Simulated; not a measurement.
## P_Sn (0) in a 72-atom cell of SnO2 (P4_2/mnm)

How does the lattice of SnO2 (P4_2/mnm) respond to P_Sn at charge 0, and which states lie at the filling edge? The model is a cell of 72 host atoms with 1 Sn taken out and 1 P put in.

Method: plane-wave PAW DFT, PBEsol; relaxation and single points of a defect supercell.

**1. The starting structure**

The cell holds 72 atoms: 23 Sn, 48 O and 1 P. Cell: a = 9.537 Å, b = 9.538 Å, c = 9.634 Å, α = 90.0°, β = 90.0°, γ = 90.0°. It derives from SnO2 (space group P4_2/mnm). Nearest the centre at fractional (0.500, 0.500, 0.667): P68 at 0.00 Å, O18 at 2.07 Å, O69 at 2.07 Å, O28 at 2.07 Å, O47 at 2.07 Å, O34 at 2.07 Å, O53 at 2.07 Å, Sn62 at 3.21 Å.

Structure file:

```xyz
72
Lattice="9.5366 0.0000 0.0000 0.0000 9.5379 0.0000 0.0000 0.0000 9.6341" Properties=species:S:1:pos:R:3 pbc="T T T"
Sn    2.3841    2.3845    1.6057
Sn    0.0000    0.0000    0.0000
O     1.4603    1.4609    0.0000
O     3.8444    0.9235    1.6057
O     0.9239    3.8454    1.6057
O     3.3080    3.3080    0.0000
Sn    2.3841    2.3845    4.8171
Sn    0.0000    0.0000    3.2114
O     1.4603    1.4609    3.2114
O     3.8444    0.9235    4.8171
O     0.9239    3.8454    4.8171
O     3.3080    3.3080    3.2114
Sn    2.3841    2.3845    8.0284
Sn    0.0000    0.0000    6.4228
O     1.4603    1.4609    6.4228
O     3.8444    0.9235    8.0284
O     0.9239    3.8454    8.0284
O     3.3080    3.3080    6.4228
Sn    2.3841    7.1534    1.6057
Sn    0.0000    4.7689    0.0000
O     1.4603    6.2299    0.0000
O     3.8444    5.6925    1.6057
O     0.9239    8.6143    1.6057
O     3.3080    8.0770    0.0000
Sn    2.3841    7.1534    4.8171
Sn    0.0000    4.7689    3.2114
O     1.4603    6.2299    3.2114
O     3.8444    5.6925    4.8171
O     0.9239    8.6143    4.8171
O     3.3080    8.0770    3.2114
Sn    2.3841    7.1534    8.0284
Sn    0.0000    4.7689    6.4228
O     1.4603    6.2299    6.4228
O     3.8444    5.6925    8.0284
O     0.9239    8.6143    8.0284
O     3.3080    8.0770    6.4228
Sn    7.1524    2.3845    1.6057
Sn    4.7683    0.0000    0.0000
O     6.2286    1.4609    0.0000
O     8.6127    0.9235    1.6057
O     5.6921    3.8454    1.6057
O     8.0763    3.3080    0.0000
Sn    7.1524    2.3845    4.8171
Sn    4.7683    0.0000    3.2114
O     6.2286    1.4609    3.2114
O     8.6127    0.9235    4.8171
O     5.6921    3.8454    4.8171
O     8.0763    3.3080    3.2114
Sn    7.1524    2.3845    8.0284
Sn    4.7683    0.0000    6.4228
O     6.2286    1.4609    6.4228
O     8.6127    0.9235    8.0284
O     5.6921    3.8454    8.0284
O     8.0763    3.3080    6.4228
Sn    7.1524    7.1534    1.6057
Sn    4.7683    4.7689    0.0000
O     6.2286    6.2299    0.0000
O     8.6127    5.6925    1.6057
O     5.6921    8.6143    1.6057
O     8.0763    8.0770    0.0000
Sn    7.1524    7.1534    4.8171
Sn    4.7683    4.7689    3.2114
O     6.2286    6.2299    3.2114
O     8.6127    5.6925    4.8171
O     5.6921    8.6143    4.8171
O     8.0763    8.0770    3.2114
Sn    7.1524    7.1534    8.0284
P     4.7683    4.7689    6.4228
O     6.2286    6.2299    6.4228
O     8.6127    5.6925    8.0284
O     5.6921    8.6143    8.0284
O     8.0763    8.0770    6.4228
```

Screening for the image-charge correction: ε∞ = (4.60, 4.60, 4.91), ε0 = (13.48, 13.48, 10.41), computed on the host (DFPT, PBEsol).

The cell's shortest repeat is 9.5 Å.

Spin is on, and the cell's moment is fixed at 1 μB.

**2. Relaxation, PBEsol**

Random displacements of about 0.05 Å break the site symmetry at the start, so that the relaxation can reach a distorted minimum if there is one. Forces are taken at one point at (¼, ¼, ¼). The electron count is odd, so at least one spin is unpaired; this run locks the moment at 1 μB.

q0_M1.relax/input.yaml

```yaml
crystal:
  lattice:
    - [4.76829321, 0.0, 0.0]
    - [0.0, 4.76893569, 0.0]
    - [0.0, 0.0, 3.21137958]
  atoms:
    - { symbol: Sn, position: [0.5, 0.5, 0.5] }
    - { symbol: Sn, position: [0.0, 0.0, 0.0] }
    - { symbol: O, position: [0.3062512, 0.30634092, 0.0] }
    - { symbol: O, position: [0.8062512, 0.19365908, 0.5] }
    - { symbol: O, position: [0.1937488, 0.80634092, 0.5] }
    - { symbol: O, position: [0.6937488, 0.69365908, 0.0] }
  supercell: [2, 2, 3]
  defects: [{ substitution: { at: 67, symbol: P } }]
basis:
  ecutwfc: 420
  xc_grid: 2
hamiltonian:
  xc: pbesol
  pseudopotentials: { kind: paw, paw: { folder: soft_1 }, xc_functional: pbe }
kpoints:
  mp_grid: { grid: [1, 1, 1], shift: [0.25, 0.25, 0.25] }
magnetization:
  spin_polarized: true
  initial_magnetization: 1
  spin_locking: { lock_magnetization: hard }
scf:
  occupations: { method: fixed }
  max_iter: 80
output:
  forces: true
  charged_corrections: { epsilon: [4.6, 4.6, 4.91], static_epsilon: [13.48, 13.48, 10.41] }
relax:
  f_tol: 0.02
  max_steps: 80
  random_displacement: { amplitude: 0.05, seed: 9399 }
checkpoint:
  write: "../q0_M1.relax.run"
  compress: false
  write_wavefunctions: true
  write_every: 100000
```

Run with:

```sh
dft run input.yaml --threads 4 --pin off --max-ram 7536MiB --backend cpu --events-out ev --progress --plain --runs-dir out
```

Numbers of over 12 decimals in the logs are rounded to 6 here.

Log:

```text
[... repeated set-up lines and file paths are left out, and long positions are rounded to six places ...]
Engine: dft, aarch64-unknown-linux-gnu
Pseudopotentials: kind: paw
Pseudopotential: Sn, paw, valence charge 14, recommended cutoff 420 eV (normal), soft_1/Sn.paw
Pseudopotential: O, paw, valence charge 6, recommended cutoff 420 eV (normal), soft_1/O.paw
Pseudopotential: P, paw, valence charge 5, recommended cutoff 420 eV (normal), soft_1/P.paw
Functional definition: PBEsol
  exchange = pbesol_x
  correlation = pbesol_c
Crystal: 72 atoms, lattice volume = 876.309 Å³
Basis set: ecut = 420 eV, 17113 PW (Γ), exchange–correlation on 128×128×144 points (8 copies of the dense FFT grid, shifted against one another)
Bands: 380, of which v1, the nominal top of the filled ones, is band 308 counted from 1 (307 counted from 0)
Symmetry: 1 space group operations
k-points: 1
Non-local potential: Sn, projectors of the file, l = 0: 2, l = 1: 2, l = 2: 2, l = 3: 1
Non-local potential: O, projectors of the file, l = 0: 2, l = 1: 2, l = 2: 1
Non-local potential: P, projectors of the file, l = 0: 2, l = 1: 2, l = 2: 1
PAW form: soft (Blöchl's): semilocal exchange-correlation on the pseudo side does not see the compensation charge
PAW frozen core: Sn, regenerated for the run's functional, and the local potential with it (the file was generated under x = pbe(κ = 0.804, μ = 0.219515), c = pbe(β = 0.066725))
PAW frozen core: O, regenerated for the run's functional, and the local potential with it (the file was generated under x = pbe(κ = 0.804, μ = 0.219515), c = pbe(β = 0.066725))
PAW frozen core: P, regenerated for the run's functional, and the local potential with it (the file was generated under x = pbe(κ = 0.804, μ = 0.219515), c = pbe(β = 0.066725))
PAW one-centre angular grid: Sn, 590 points (default); XC on 64 Gauss nodes
PAW one-centre angular grid: O, 110 points (default); XC on 64 Gauss nodes
PAW one-centre angular grid: P, 110 points (default); XC on 64 Gauss nodes
Initial density: superposition of atomic densities (chi_scale 0.1, normalization cell, long waves kept (reshape's long-wave potential 0.28 eV rms))
Starting moments: Σ|m| = 1 μB on 72 of 72 sites
Initial wavefunctions: pseudopotential atomic-orbital guess
Functional: x = pbesol(κ = 0.804, μ = 0.123457), c = pbesol(β = 0.046)
SCF iter   1: F=—  HF=-164513.706327 eV  |F-HF|=—  |Δ(HF+E_count)|=         —  Δρ=3.65e-2 (↑3.54e-2 ↓3.65e-2)  dr2=4.54e1  dr2_m=6.65e-3  M=1.000 μB ∫|m|=1.011 μB  β_m=0.30  ethr=3.10e-3  ⟨swp⟩=4.0  Hψ=2460  notcnv=0  defer=136
preconditioner: auto → Resta (q_TF=auto, 2.572 Å⁻¹)  ε∞=3.5  [insulator: Δε(μ)=1.064 eV  Ē_g=19.672 eV  n_scr=250 (ndim 8)  ℏωp=31.1 eV  f_vac=0.000  ε∞_Penn≈3.5]
spin=Collinear: Resta preconditioning applied to the charge; magnetization (m = ρ↑ − ρ↓) channel mixes plain (no charge-response kernel on spin).
SCF iter   2: F=—  HF=-164506.624655 eV  |F-HF|=—  |Δ(HF+E_count)|=    7.08e0  Δρ=2.38e-2 (↑2.27e-2 ↓2.38e-2)  dr2=1.41e1  dr2_m=4.58e-2  M=1.000 μB ∫|m|=1.014 μB  β_m=0.48  ethr=3.10e-3  ⟨swp⟩=3.0  Hψ=1117  notcnv=0  defer=139
SCF iter   3: F=—  HF=-164504.063337 eV  |F-HF|=—  |Δ(HF+E_count)|=    2.56e0  Δρ=8.81e-3 (↑8.07e-3 ↓8.81e-3)  dr2=1.49e0  dr2_m=1.36e-2  M=1.000 μB ∫|m|=1.048 μB  β_m=0.58  ethr=2.29e-3  ⟨swp⟩=3.0  Hψ=1280  notcnv=0  defer=140
SCF iter   4: F=—  HF=-164503.965894 eV  |F-HF|=—  |Δ(HF+E_count)|=   9.74e-2  Δρ=3.06e-3 (↑3.06e-3 ↓2.51e-3)  dr2=2.32e-1  dr2_m=1.86e-3  M=1.000 μB ∫|m|=1.058 μB  β_m=0.56  ethr=2.42e-4  ⟨swp⟩=3.0  Hψ=921  notcnv=0  defer=141
SCF iter   5: F=—  HF=-164503.958717 eV  |F-HF|=—  |Δ(HF+E_count)|=   7.18e-3  Δρ=8.12e-4 (↑7.96e-4 ↓8.12e-4)  dr2=1.49e-2  dr2_m=1.38e-4  M=1.000 μB ∫|m|=1.056 μB  β_m=0.66  ethr=3.78e-5  ⟨swp⟩=3.0  Hψ=1048  notcnv=0  defer=141
SCF iter   6: F=—  HF=-164503.969745 eV  |F-HF|=—  |Δ(HF+E_count)|=   1.10e-2  Δρ=3.92e-4 (↑3.76e-4 ↓3.92e-4)  dr2=4.07e-3  dr2_m=1.88e-5  M=1.000 μB ∫|m|=1.058 μB  β_m=0.68  ethr=2.43e-6  ⟨swp⟩=2.5  Hψ=982  notcnv=0  defer=141
SCF iter   7: F=—  HF=-164503.972199 eV  |F-HF|=—  |Δ(HF+E_count)|=   2.45e-3  Δρ=2.07e-4 (↑1.90e-4 ↓2.07e-4)  dr2=1.17e-3  dr2_m=5.86e-6  M=1.000 μB ∫|m|=1.058 μB  β_m=0.64  ethr=6.61e-7  ⟨swp⟩=2.5  Hψ=1060  notcnv=0  defer=141
SCF iter   8: F=—  HF=-164503.972295 eV  |F-HF|=—  |Δ(HF+E_count)|=   9.62e-5  Δρ=4.58e-5 (↑4.58e-5 ↓4.57e-5)  dr2=6.67e-5  dr2_m=2.93e-7  M=1.000 μB ∫|m|=1.058 μB  β_m=0.69  ethr=1.90e-7  ⟨swp⟩=2.0  Hψ=971  notcnv=0  defer=141
SCF iter   9: F=—  HF=-164503.972316 eV  |F-HF|=—  |Δ(HF+E_count)|=   2.11e-5  Δρ=2.66e-5 (↑2.60e-5 ↓2.66e-5)  dr2=2.12e-5  dr2_m=5.12e-8  M=1.000 μB ∫|m|=1.058 μB  β_m=0.66  ethr=1.63e-9  ⟨swp⟩=5.0  Hψ=2300  notcnv=0
SCF iter  10: F=-164503.972319 eV  HF=-164503.972318 eV  |F-HF|=5.93e-8  |Δ(HF+E_count)|=   2.09e-6  Δρ=6.02e-6 (↑6.02e-6 ↓5.91e-6)  dr2=1.20e-6  dr2_m=2.53e-9  M=1.000 μB ∫|m|=1.058 μB  ethr=1.63e-9  ⟨swp⟩=4.0  Hψ=1865  notcnv=0
SCF 1 converged in 10 iterations: F = -164503.972319 eV  dr2 = 1.20e-6
  greatest PAW one-centre occupation: 0.997 electrons in one spin orbital (limit 2), on the Sn atom at site 60 (counted from 0), in its partial waves of l = 2
relax step   1: F+E_penalty+E_count = -164503.97231853 eV  Δ(F+E_penalty+E_count) = +0.000e0 eV  max|allowed force component| = 2.128e0 eV/Å  Δτ_max = 0.0000 Å  (10 SCF iters, dr2 threshold 1.00e-5 eV, accepted)
[... the SCF cycles and remarks between the steps are left out from here to the last step ...]
relax step   2: F+E_penalty+E_count = -164506.10874185 eV  Δ(F+E_penalty+E_count) = -2.136e0 eV  max|allowed force component| = 1.426e0 eV/Å  Δτ_max = 0.1185 Å  (7 SCF iters, dr2 threshold 1.00e-4 eV, accepted)
relax step   3: F+E_penalty+E_count = -164507.36462557 eV  Δ(F+E_penalty+E_count) = -1.256e0 eV  max|allowed force component| = 1.122e0 eV/Å  Δτ_max = 0.1507 Å  (7 SCF iters, dr2 threshold 1.00e-4 eV, accepted)
relax step   4: F+E_penalty+E_count = -164507.22172884 eV  Δ(F+E_penalty+E_count) = +1.429e-1 eV  max|allowed force component| = 1.829e0 eV/Å  Δτ_max = 0.1950 Å  (6 SCF iters, dr2 threshold 1.00e-4 eV, rejected (line search))
relax step   5: F+E_penalty+E_count = -164507.79868772 eV  Δ(F+E_penalty+E_count) = -4.341e-1 eV  max|allowed force component| = 2.240e-1 eV/Å  Δτ_max = 0.0929 Å  (9 SCF iters, accepted)
relax step   6: F+E_penalty+E_count = -164507.81440832 eV  Δ(F+E_penalty+E_count) = -1.572e-2 eV  max|allowed force component| = 1.194e-1 eV/Å  Δτ_max = 0.0208 Å  (6 SCF iters, dr2 threshold 3.13e-6 eV, accepted)
relax step   7: F+E_penalty+E_count = -164507.81685564 eV  Δ(F+E_penalty+E_count) = -2.447e-3 eV  max|allowed force component| = 1.932e-2 eV/Å  Δτ_max = 0.0171 Å  (7 SCF iters, dr2 threshold 8.92e-7 eV, accepted)
iter 1 solved again at ethr=3.18e-11 eV; its pass at ethr=3.10e-3 eV (dr2=1.96e-7 eV) is discarded
SCF iter   1: F=—  HF=-164507.816856 eV  |F-HF|=—  |Δ(HF+E_count)|=         —  Δρ=2.71e-6 (↑2.66e-6 ↓2.71e-6)  dr2=1.95e-7  dr2_m=1.03e-10  M=1.000 μB ∫|m|=1.037 μB  β_m=0.30  ethr=3.18e-11  ⟨swp⟩=1.0  Hψ=1892  notcnv=0  defer=137
SCF iter   2: F=-164507.816856 eV  HF=-164507.816856 eV  |F-HF|=8.56e-8  |Δ(HF+E_count)|=   3.93e-8  Δρ=1.75e-6 (↑1.74e-6 ↓1.75e-6)  dr2=8.69e-8  dr2_m=5.90e-11  M=1.000 μB ∫|m|=1.037 μB  ethr=1.63e-11  ⟨swp⟩=2.0  Hψ=1803  notcnv=0
SCF 8 converged in 2 iterations: F = -164507.816856 eV  dr2 = 8.69e-8
relax step   8: F+E_penalty+E_count = -164507.81685569 eV  Δ(F+E_penalty+E_count) = -4.814e-8 eV  max|allowed force component| = 1.930e-2 eV/Å  Δτ_max = 0.0000 Å  (2 SCF iters, accepted)
NSCF: frozen V_eff on 1 k-points
the band table was solved once a step of the walk had ended and its energy, with any forces and stress, was formed, with the checks that follow a solve (3281 applications of the Hamiltonian). They found nothing against the state; [...]
SCF converged after 2 iterations
Magnetization: 1.0000 μB (308.0000 up, 307.0000 down)
Absolute magnetization: 1.0226 μB (∫|ρ↑−ρ↓|, with the PAW one-centre terms)
Spin contamination: 0.0001 ħ² per cell (⟨S²⟩ above its minimum at these occupations)
Per-site moments (μB) at R_I (Å): [(0.00765838, 0.851625), (0.00609145, 0.855264), (0.011174, 0.852281), [... 69 left out ...]
Free energy (F): -164507.816856 eV
Harris-Foulkes:  -164507.816856 eV  (|F-HF|=8.56e-8)
Internal energy: -164507.816856 eV  (E = F + TS)
E sigma→0 (E₀):  -164507.816856 eV
Fermi energy:    10.798239 (↑ 10.798239, ↓ 8.932636) eV
--- Per-component energies (eV) ---
  E_band       = -1623.081936
  E_kinetic    = 12069.940134
  E_local      = -37690.956135  (includes V_loc(G=0)·N_el)
  E_nonlocal   = 5946.684967
  E_hartree    = 16977.636117
  E_xc         = -6310.192108
  E_vxc        = -6243.914381  (∫ρ·V_xc dr)
  E_paw        = -106983.278876  (= ΣΔE_a)
  E_vpaw       = -9660.156473  (= ΣTr[D̂ρ^β])
  E_aug_tail   = 0.045632  (compensation charges beyond the density's cutoff)
  E_ewald      = -48525.987811
  E_core_change = 8.291226  (= ΣΔE_core)
  E_smearing   = -0.000000  (= −TS)
  E_closure    = -0.000000  (closes the sum)
  Σ components = -164507.816856   (vs F -164507.816856, Δ=0.00e0)
--- Forces (eV/Å), atoms counted from 1 ---
  atom   1  Sn    -0.00294141    -0.00170428     0.00415306
  atom   2  Sn    -0.00180108    -0.00297707    -0.00087010
  [... 15 atoms left out ...]
  atom  18  O      0.01929262     0.01326387     0.00373237
  [... 9 atoms left out ...]
  atom  28  O     -0.00082658    -0.00285479    -0.00905091
  [... 5 atoms left out ...]
  atom  34  O      0.00162118    -0.00301592     0.01042745
  [... 12 atoms left out ...]
  atom  47  O     -0.00142980     0.00164946    -0.00834094
  [... 3 atoms left out ...]
  atom  51  O      0.00193263    -0.00915460    -0.00116491
  [... 1 atom left out ...]
  atom  53  O     -0.00109042     0.00244708     0.01298455
  [... 2 atoms left out ...]
  atom  56  Sn     0.00107986     0.00030917     0.01903512
  [... 5 atoms left out ...]
  atom  62  Sn     0.00102788     0.00185359    -0.01622833
  [... 5 atoms left out ...]
  atom  68  P      0.00318397     0.00204568    -0.00258381
  atom  69  O     -0.01810926    -0.01155864     0.00345217
  [... 3 atoms left out ...]
  max |Σ_I F_I| component: 1.86e-4 eV/Å
--- Band table (eV) ---
  k-point 0 ↑: bands = ["-12.0246", "-11.9496", "-11.9396", "-11.9373", [... 372 left out ...] "19.5547", "19.6218", "19.6430", "19.6724"]
  k-point 0 ↓: bands = ["-12.0150", "-11.9419", "-11.9309", "-11.9283", [... 372 left out ...] "19.5793", "19.6471", "19.6684", "19.6984"]
--- Relaxed structure (8 steps of the walk, 7 accepted, 0 SCFs on fresh bases) ---
  F+E_penalty+E_count = -164507.81685569 eV   max|allowed force component| = 1.930e-2 eV/Å
  atoms:
    - { symbol: Sn, position: [0.248803, 0.248465, 0.166725] }
    - { symbol: Sn, position: [0.000206, -0.000308, -0.000836] }
    [... 15 atoms left out ...]
    - { symbol: O, position: [0.365693, 0.364702, 0.666812] }
    [... 9 atoms left out ...]
    - { symbol: O, position: [0.412681, 0.586647, 0.529245] }
    [... 5 atoms left out ...]
    - { symbol: O, position: [0.412742, 0.586709, 0.804158] }
    [... 12 atoms left out ...]
    - { symbol: O, position: [0.587608, 0.412627, 0.529250] }
    [... 3 atoms left out ...]
    - { symbol: O, position: [0.654952, 0.149501, 0.666605] }
    [... 1 atom left out ...]
    - { symbol: O, position: [0.587666, 0.412718, 0.804121] }
    [... 2 atoms left out ...]
    - { symbol: Sn, position: [0.500167, 0.499717, -0.006167] }
    [... 5 atoms left out ...]
    - { symbol: Sn, position: [0.500199, 0.499692, 0.339611] }
    [... 5 atoms left out ...]
    - { symbol: P, position: [0.500167, 0.499674, 0.666694] }
    - { symbol: O, position: [0.634612, 0.634657, 0.666541] }
    [... 3 atoms left out ...]
```

It took 3.8 min on 4 threads of Arm Neoverse V2, shared host; peak memory 3.5 GiB.

The steps of the relaxation:

```csv
step,energy less that of the first step (eV),largest force component (eV/Å)
1,0.0000,2.1281
2,-2.1364,1.4260
3,-3.3923,1.1224
4,-3.2494,1.8285
5,-3.8264,0.2240
6,-3.8421,0.1194
7,-3.8445,0.0193
8,-3.8445,0.0193
```

Relaxation step 4 was tried and not accepted.

The atoms that moved most (Å, from the sites as typed, ahead of the random displacement, the mean shift of all atoms taken out):

```csv
atom,dx,dy,dz,length
O53,-0.089,0.094,-0.282,0.310
O34,0.090,-0.093,-0.282,0.310
O28,0.090,-0.094,0.281,0.310
O47,-0.090,0.093,0.281,0.310
O69,-0.178,-0.174,-0.002,0.249
O18,0.178,0.174,0.001,0.248
O39,-0.055,0.068,-0.029,0.092
O45,-0.055,0.068,0.027,0.091
```

The largest force component ends at 0.0193 eV/Å, within the tolerance of 0.02 eV/Å. The energy fell by 3.84 eV, counted from the randomly displaced start.

Neighbours of P68 at the end:

```csv
atom,distance (Å)
O53,1.771
O28,1.771
O47,1.771
O34,1.771
O69,1.817
O18,1.817
Sn62,3.151
Sn56,3.152
```

(Part 1 of 2 ends here.)

[Logs are printed without paths, hosts, clocks, repeated set-up lines and the standing remarks that a program may print on its own settings, such as how far it seeks lower states.]

[Hosts, paths, dates, database ids (printed as entryN), source tags and the programs' standing remarks are cut or masked in the printed files.]

[A defect's name tells the site on which it was built; relaxed atoms can leave that site.]

[For some hosts the program warned that the k-mesh of the response run may be too coarse for force constants and the static dielectric constant; such warnings are not shown here.]
